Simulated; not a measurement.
**NaFeO2: which magnetic order is lowest**

A self-consistent run ends on one state, which hangs on the start. Several orders of NaFeO2 are therefore started and their energies compared.

Method: LDA with U = 3.6 eV on Fe d; plane-wave spin-polarised DFT, collinear, default PAW files, self-consistent single point.

This is a report of a sequence of runs, with most program output left out.

The database entry behind the starting cell differs from later determinations by our own check (an axis about 1.0 % short against later determinations), so it need not match the best structure at ambient conditions.

In doubt: couplings from runs with rigid moments are approximate, which bears on exchange couplings and what follows from them.

### Step 1. Set-up

Symmetry: R-3m, No. 166, trigonal system. The conventional cell has a = 3.019 Å, b = 3.019 Å, c = 15.934 Å, α = 90.00°, β = 90.00°, γ = 120.00°. Nearest to Na lie 6 O at 2.49 Å. Fe has 6 O at 1.95 Å nearest. O has 3 Fe at 1.95 Å and 3 Na at 2.49 Å nearest. Farther neighbours and most contacts between anions are not listed.

As a file:

```cif
data_structure
_symmetry_space_group_name_H-M 'P 1'
_symmetry_Int_Tables_number 1
_cell_length_a 5.5900
_cell_length_b 5.5900
_cell_length_c 5.5900
_cell_angle_alpha 31.330
_cell_angle_beta 31.330
_cell_angle_gamma 31.330
_cell_volume 41.92
loop_
_atom_site_label
_atom_site_type_symbol
_atom_site_fract_x
_atom_site_fract_y
_atom_site_fract_z
_atom_site_occupancy
Na1 Na 0.00000 0.00000 0.00000 1
Fe2 Fe 0.50000 0.50000 0.50000 1
O3 O 0.77800 0.77800 0.77800 1
O4 O 0.22200 0.22200 0.22200 1
```

### Step 2. Run 1 (ferro +)

The density is converged from the given moments; the state reached depends on that start.

All moments start parallel, the simplest order.

input.yaml

```yaml
crystal:
  lattice:
    - [1.5093688722, 0.8714345246, 5.311356463]
    - [-1.5093688722, 0.8714345246, 5.311356463]
    - [0.0, -1.7428690493, 5.311356463]
  atoms:
    - { symbol: Na, position: [0.0, 0.0, 0.0] }
    - { symbol: Fe, position: [0.5, 0.5, 0.5], spin: 4.0 }
    - { symbol: O, position: [0.778, 0.778, 0.778] }
    - { symbol: O, position: [0.222, 0.222, 0.222] }
magnetization:
  spin_polarized: true
kpoints:
  mp_grid: { grid: [10, 10, 10] }
hamiltonian:
  xc: lda
  hubbard: { sites: [{ species: Fe, l: d, u_eff: 3.6 }] }
scf:
  occupations: { method: fermi_dirac, width: 0.02 }
checkpoint:
  write: ground.run
  compress: false
  write_wavefunctions: false
  write_every: 100000
```

Command:

```console
> dft run input.yaml --threads 2 --pin off --max-ram 5120MiB --backend cpu --events-out ev --progress --plain --runs-dir out
```

It took 12 s on 2 threads of Arm Neoverse V1, shared host; peak memory 0.48 GiB; 23 s of CPU time.

Site moment by atom:

| atom | site moment (μB) |
| --- | --- |
| Na1 | 0.01 |
| Fe2 | 3.84 |
| O3 | 0.32 |
| O4 | 0.32 |

The run ends ferromagnetic, with moments up to 3.84 μB.

### Step 3. Start 2: antiferro q=(0,1/2,1/2) +−

Wavevectors q are in fractions of the reciprocal vectors of the first cell as typed.

Now an order with opposed moments, at the same cutoff and smearing.

The shells start from the occupation matrices of the lowest run so far, in the hope that the orders share one orbital state.

This order needs a doubled cell of 8 atoms.

input.yaml

```yaml
crystal:
  lattice:
    - [1.5093688722, 0.8714345246, 5.311356463]
    - [-3.0187377444, 1.7428690492, 10.622712926]
    - [-1.5093688722, -0.8714345247, 10.622712926]
  atoms:
    - { symbol: Na, position: [0.0, 0.0, 0.0] }
    - { symbol: Na, position: [0.0, 0.5, 0.0] }
    - { symbol: Fe, position: [0.5, 0.0, 0.5], spin: 4.0 }
    - { symbol: Fe, position: [0.5, 0.5, 0.5], spin: -4.0 }
    - { symbol: O, position: [0.778, 0.0, 0.778] }
    - { symbol: O, position: [0.778, 0.5, 0.778] }
    - { symbol: O, position: [0.222, 0.0, 0.222] }
    - { symbol: O, position: [0.222, 0.5, 0.222] }
magnetization:
  spin_polarized: true
kpoints:
  mp_grid: { grid: [10, 5, 10] }
hamiltonian:
  xc: lda
  hubbard:
    occupation_matrices:
      a1_more:
        matrix:
          - [0.9959, 0.0, 0.0, 0.0, 0.0]
          - [0.0, 0.996, 0.0, 0.0, 0.0024]
          - [0.0, 0.0, 0.996, 0.0024, 0.0]
          - [0.0, 0.0, 0.0024, 0.9953, 0.0]
          - [0.0, 0.0024, 0.0, 0.0, 0.9953]
      a1_less:
        matrix:
          - [0.1005, 0.0, 0.0, 0.0, 0.0]
          - [0.0, 0.2108, 0.0, 0.0, -0.0988]
          - [0.0, 0.0, 0.2108, -0.0988, 0.0]
          - [0.0, 0.0, -0.0988, 0.1846, 0.0]
          - [0.0, -0.0988, 0.0, 0.0, 0.1846]
    sites:
      - { site: 2, l: d, u_eff: 3.6, starting_ns: [{ spin: up, occupation_matrix: a1_more }, { spin: down, occupation_matrix: a1_less }] }
      - { site: 3, l: d, u_eff: 3.6, starting_ns: [{ spin: up, occupation_matrix: a1_less }, { spin: down, occupation_matrix: a1_more }] }
scf:
  occupations: { method: fermi_dirac, width: 0.02 }
  lower_state_search: "off"
checkpoint:
  write: ground.run
  compress: false
  write_wavefunctions: false
  write_every: 100000
```

It took 52 s on 2 threads; peak memory 1.1 GiB.

Site moment by atom:

| atom | site moment (μB) |
| --- | --- |
| Na1 | 0.01 |
| Na2 | -0.01 |
| Fe3 | 3.74 |
| Fe4 | -3.74 |
| O5 | -0.09 |
| O6 | 0.09 |
| O7 | -0.09 |
| O8 | 0.09 |

The run ends antiferromagnetic, with moments up to 3.74 μB, 35.5 meV an atom below the first run in free energy.

### Step 4. Order 3, typed as antiferro q=(1/2,1/2,1/2) +−

To compare like with like, the orbital state of the lowest run so far is carried over.

This order needs a doubled cell of 8 atoms.

This run holds the same structure in another cell (a 5.590 → 11.180 Å, b 11.180 → 10.765 Å, α 15.7 → 16.1°, β 27.5 → 15.7°, γ 31.3 → 15.7°).

input.yaml

```yaml
crystal:
  lattice:
    - [3.0187377444, 1.7428690492, 10.622712926]
    - [0.0, 1.7428690492, 10.622712926]
    - [1.5093688722, -0.8714345247, 10.622712926]
  atoms:
    - { symbol: Na, position: [0.0, 0.0, 0.0] }
    - { symbol: Na, position: [0.5, 0.0, 0.0] }
    - { symbol: Fe, position: [0.75, 0.5, 0.5], spin: 4.0 }
    - { symbol: Fe, position: [0.25, 0.5, 0.5], spin: -4.0 }
    - { symbol: O, position: [0.611, 0.778, 0.778] }
    - { symbol: O, position: [0.111, 0.778, 0.778] }
    - { symbol: O, position: [0.889, 0.222, 0.222] }
    - { symbol: O, position: [0.389, 0.222, 0.222] }
magnetization:
  spin_polarized: true
kpoints:
  mp_grid: { grid: [5, 10, 10] }
hamiltonian:
  xc: lda
  hubbard:
    occupation_matrices:
      a1_more:
        matrix:
          - [0.9947, -0.0001, 0.0, 0.0002, 0.0004]
          - [-0.0001, 0.9901, 0.0021, -0.0013, 0.0063]
          - [0.0, 0.0021, 0.9876, 0.0079, -0.0013]
          - [0.0002, -0.0013, 0.0079, 0.991, 0.0009]
          - [0.0004, 0.0063, -0.0013, 0.0009, 0.9921]
      a1_less:
        matrix:
          - [0.1322, -0.0081, -0.0047, -0.0069, -0.0119]
          - [-0.0081, 0.2154, -0.0157, -0.0072, -0.0869]
          - [-0.0047, -0.0157, 0.2336, -0.0786, -0.0072]
          - [-0.0069, -0.0072, -0.0786, 0.1963, -0.0096]
          - [-0.0119, -0.0869, -0.0072, -0.0096, 0.1852]
    sites:
      - { site: 2, l: d, u_eff: 3.6, starting_ns: [{ spin: up, occupation_matrix: a1_more }, { spin: down, occupation_matrix: a1_less }] }
      - { site: 3, l: d, u_eff: 3.6, starting_ns: [{ spin: up, occupation_matrix: a1_less }, { spin: down, occupation_matrix: a1_more }] }
scf:
  occupations: { method: fermi_dirac, width: 0.02 }
  lower_state_search: "off"
checkpoint:
  write: ground.run
  compress: false
  write_wavefunctions: false
  write_every: 100000
```

It took 67 s on 2 threads; peak memory 1.6 GiB.

Site moment by atom:

```
atom  site moment (μB)
 Na1              0.00
 Na2              0.00
 Fe3              3.84
 Fe4             -3.84
  O5             -0.32
  O6              0.32
  O7             -0.32
  O8              0.32
```

The run ends antiferromagnetic, with moments up to 3.84 μB, 0.495 meV an atom below the first run in free energy.

### Step 5. Start 4: antiferro q=(0,0,1/2) +−

The shells start from the occupation matrices of the lowest run so far, in the hope that the orders share one orbital state.

This order needs a doubled cell of 8 atoms.

This run holds the same structure in another cell (a 11.180 → 5.590 Å, b 10.765 → 5.590 Å, c 10.765 → 11.180 Å, α 16.1 → 31.3°, β 15.7 → 31.3°, γ 15.7 → 31.3°).

input.yaml, the sections that differ from step 4:

```yaml
crystal:
  lattice:
    - [1.5093688722, 0.8714345246, 5.311356463]
    - [-1.5093688722, 0.8714345246, 5.311356463]
    - [0.0, -3.4857380986, 10.622712926]
  atoms:
    - { symbol: Na, position: [0.0, 0.0, 0.0] }
    - { symbol: Na, position: [0.0, 0.0, 0.5] }
    - { symbol: Fe, position: [0.5, 0.5, 0.25], spin: 4.0 }
    - { symbol: Fe, position: [0.5, 0.5, 0.75], spin: -4.0 }
    - { symbol: O, position: [0.778, 0.778, 0.389] }
    - { symbol: O, position: [0.778, 0.778, 0.889] }
    - { symbol: O, position: [0.222, 0.222, 0.111] }
    - { symbol: O, position: [0.222, 0.222, 0.611] }
kpoints:
  mp_grid: { grid: [10, 10, 5] }
# magnetization, hamiltonian, scf, checkpoint: as in step 4
```

It took 82 s on 2 threads; peak memory 1.6 GiB; 2.5 min of CPU time.

The run ends antiferromagnetic, with moments up to 3.74 μB, 35.7 meV an atom below the first run in free energy.

### Step 6. Start 5: antiferro q=(0,1/2,1/2) +−

The same order again, its shells started from the orbital state of the lowest run.

input.yaml

```yaml
crystal:
  lattice:
    - [1.5093688722, 0.8714345246, 5.311356463]
    - [-3.0187377444, 1.7428690492, 10.622712926]
    - [-1.5093688722, -0.8714345247, 10.622712926]
  atoms:
    - { symbol: Na, position: [0.0, 0.0, 0.0] }
    - { symbol: Na, position: [0.0, 0.5, 0.0] }
    - { symbol: Fe, position: [0.5, 0.0, 0.5], spin: 4.0 }
    - { symbol: Fe, position: [0.5, 0.5, 0.5], spin: -4.0 }
    - { symbol: O, position: [0.778, 0.0, 0.778] }
    - { symbol: O, position: [0.778, 0.5, 0.778] }
    - { symbol: O, position: [0.222, 0.0, 0.222] }
    - { symbol: O, position: [0.222, 0.5, 0.222] }
magnetization:
  spin_polarized: true
kpoints:
  mp_grid: { grid: [10, 5, 10] }
hamiltonian:
  xc: lda
  hubbard:
    occupation_matrices:
      a1_more:
        matrix:
          - [0.9947, 0.0, 0.0001, -0.0005, 0.0]
          - [0.0, 0.9864, 0.0, 0.0, 0.0087]
          - [0.0001, 0.0, 0.9913, 0.0056, 0.0]
          - [-0.0005, 0.0, 0.0056, 0.9926, 0.0]
          - [0.0, 0.0087, 0.0, 0.0, 0.9904]
      a1_less:
        matrix:
          - [0.132, 0.0, 0.0091, 0.0134, 0.0]
          - [0.0, 0.2425, 0.0, 0.0, -0.0746]
          - [0.0091, 0.0, 0.2063, -0.0911, 0.0]
          - [0.0134, 0.0, -0.0911, 0.1798, 0.0]
          - [0.0, -0.0746, 0.0, 0.0, 0.2021]
    sites:
      - { site: 2, l: d, u_eff: 3.6, starting_ns: [{ spin: up, occupation_matrix: a1_more }, { spin: down, occupation_matrix: a1_less }] }
      - { site: 3, l: d, u_eff: 3.6, starting_ns: [{ spin: up, occupation_matrix: a1_less }, { spin: down, occupation_matrix: a1_more }] }
scf:
  occupations: { method: fermi_dirac, width: 0.02 }
  lower_state_search: "off"
checkpoint:
  write: ground.run
  compress: false
  write_wavefunctions: false
  write_every: 100000
```

Wall time 87 s (2 threads); peak memory 1.6 GiB.

The run ends antiferromagnetic, with moments up to 3.74 μB, 35.5 meV an atom below the first run in free energy.

It ends on the same state as the earlier run of this order.

### Step 7. Order 6, typed as antiferro q=(1/2,1/2,1/2) +−

An open shell under U can end in several orbital states, so this order is run again from the occupation matrices of the lowest run so far.

input.yaml, the sections that differ from step 6:

```yaml
crystal:
  lattice:
    - [3.0187377444, 1.7428690492, 10.622712926]
    - [0.0, 1.7428690492, 10.622712926]
    - [1.5093688722, -0.8714345247, 10.622712926]
  atoms:
    - { symbol: Na, position: [0.0, 0.0, 0.0] }
    - { symbol: Na, position: [0.5, 0.0, 0.0] }
    - { symbol: Fe, position: [0.75, 0.5, 0.5], spin: 4.0 }
    - { symbol: Fe, position: [0.25, 0.5, 0.5], spin: -4.0 }
    - { symbol: O, position: [0.611, 0.778, 0.778] }
    - { symbol: O, position: [0.111, 0.778, 0.778] }
    - { symbol: O, position: [0.889, 0.222, 0.222] }
    - { symbol: O, position: [0.389, 0.222, 0.222] }
kpoints:
  mp_grid: { grid: [5, 10, 10] }
# magnetization, hamiltonian, scf, checkpoint: as in step 6
```

The job ended after 39 s (2 threads; peak memory 1 GiB).

The run ends antiferromagnetic, with moments up to 3.84 μB, 0.495 meV an atom below the first run in free energy.

It ends on the same state as the earlier run of this order.

### Step 8. Order 7, typed as ferro +

The same order again, its shells started from the orbital state of the lowest run.

input.yaml

```yaml
crystal:
  lattice:
    - [1.5093688722, 0.8714345246, 5.311356463]
    - [-1.5093688722, 0.8714345246, 5.311356463]
    - [0.0, -1.7428690493, 5.311356463]
  atoms:
    - { symbol: Na, position: [0.0, 0.0, 0.0] }
    - { symbol: Fe, position: [0.5, 0.5, 0.5], spin: 4.0 }
    - { symbol: O, position: [0.778, 0.778, 0.778] }
    - { symbol: O, position: [0.222, 0.222, 0.222] }
magnetization:
  spin_polarized: true
kpoints:
  mp_grid: { grid: [10, 10, 10] }
hamiltonian:
  xc: lda
  hubbard:
    occupation_matrices:
      a1_more:
        matrix:
          - [0.9947, 0.0, 0.0001, -0.0005, 0.0]
          - [0.0, 0.9864, 0.0, 0.0, 0.0087]
          - [0.0001, 0.0, 0.9913, 0.0056, 0.0]
          - [-0.0005, 0.0, 0.0056, 0.9926, 0.0]
          - [0.0, 0.0087, 0.0, 0.0, 0.9904]
      a1_less:
        matrix:
          - [0.132, 0.0, 0.0091, 0.0134, 0.0]
          - [0.0, 0.2425, 0.0, 0.0, -0.0746]
          - [0.0091, 0.0, 0.2063, -0.0911, 0.0]
          - [0.0134, 0.0, -0.0911, 0.1798, 0.0]
          - [0.0, -0.0746, 0.0, 0.0, 0.2021]
    sites:
      - { site: 1, l: d, u_eff: 3.6, starting_ns: [{ spin: up, occupation_matrix: a1_more }, { spin: down, occupation_matrix: a1_less }] }
scf:
  occupations: { method: fermi_dirac, width: 0.02 }
  lower_state_search: "off"
checkpoint:
  write: ground.run
  compress: false
  write_wavefunctions: false
  write_every: 100000
```

Elapsed: 30 s, on 2 threads; peak memory 0.72 GiB; 58 s of CPU time.

The run ends ferromagnetic, with moments up to 3.84 μB.

It ends on the same state as the earlier run of this order.

### Step 9. Ranking

Lowest of the starts tried; no proof of the ground state. Ranking, by row:

```csv
typed order,final state,order kept,energy over the lowest (meV an atom),energy (meV a magnetic atom),largest moment (μB),net moment (μB a cell),atoms
"antiferro q=(0,0,1/2) +-",antiferromagnetic,yes,0,0,3.739,0,8
"antiferro q=(0,1/2,1/2) +-",antiferromagnetic,yes,0.212,0.849,3.74,0,8
"antiferro q=(1/2,1/2,1/2) +-",antiferromagnetic,yes,35.25,141,3.836,0,8
ferro +,ferromagnetic,yes,35.74,143,3.837,5,4
```

### Step 10. Do the couplings give these energies?

Couplings from a run on the lowest state (rigid moments), the nearest shells, then any above a tenth of the largest J:

```
 pair  distance (Å)  mean J (meV)  range within the shell (meV)
Fe–Fe          3.02         -22.0                          0.75
Fe–Fe          5.23        -0.903                          0.30
Fe–Fe          5.59       -0.0201                             0
Fe–Fe          6.04        -0.895                          0.11
Fe–Fe          6.35        -0.131                        0.0061
Fe–Fe          7.03       -0.0511                        0.0071
Fe–Fe          7.99      -0.00644                         0.054
Fe–Fe          8.23       -0.0118                             0
```

With E = −Σ J e·e over ordered pairs, summed pair by pair out to 11.58 Å, the orders cost (meV a magnetic atom):

| typed order | self-consistent | from the couplings |
| --- | --- | --- |
| antiferro q=(0,0,1/2) +- | 0.0 | 0.0 |
| antiferro q=(0,1/2,1/2) +- | 0.8 | -0.8 |
| antiferro q=(1/2,1/2,1/2) +- | 141.0 | 180.7 |
| ferro + | 143.0 | 184.0 |

### Step 11. What came out

| Quantity | Value |
| --- | --- |
| lowest state found | antiferromagnetic (typed antiferro q=(0,0,1/2) +−) |
| largest site moment in that state | 3.74 μB |
| net moment a cell in that state | 0 μB |
| next state | antiferromagnetic, 0.849 meV a magnetic atom higher |

**Reading.** Of the runs that finished, the antiferromagnetic state from the start «antiferro q=(0,0,1/2) +−» lies lowest, with moments up to 3.74 μB, 0.85 meV a magnetic atom below the next, another antiferromagnetic state. The two lowest states lie so close that the mesh, the functional or spin–orbit coupling could swap them. The moments on Fe change by no more than 3 % between the orders, so they keep their size. A coupling run on the lowest state with moments reads a negative rotation (-43 meV a cell at q = (0.30, -0.30, 0.00) of its cell, a point of a coarse mesh), so another order, collinear or not, may lie lower; for orders in the ranking the self-consistent energies outweigh this reading. The couplings rank the orders otherwise than the self-consistent runs; why was not tested.

**Limits.** Only 4 distinct collinear end states were compared; further patterns, canted and longer-period orders are not in the ranking. The cell is a database entry; whether it is the phase that this substance takes at low temperature was not checked, so the results belong to this structure alone. The program's own search for lower states was off in the run that this rests on.

[Logs and program files are shortened in this print: banners, set-up blocks, solver, clock and traceback lines can be left out without a mark of their own.]

[Logs are printed without paths, hosts, clocks, repeated set-up lines and the standing remarks that a program may print on its own settings, such as how far it seeks lower states.]

[Hosts, paths, dates, database ids (printed as entryN), source tags and the programs' standing remarks are cut or masked in the printed files.]

[Where a cell is said to come from a database of computed structures, the database is the Materials Project.]
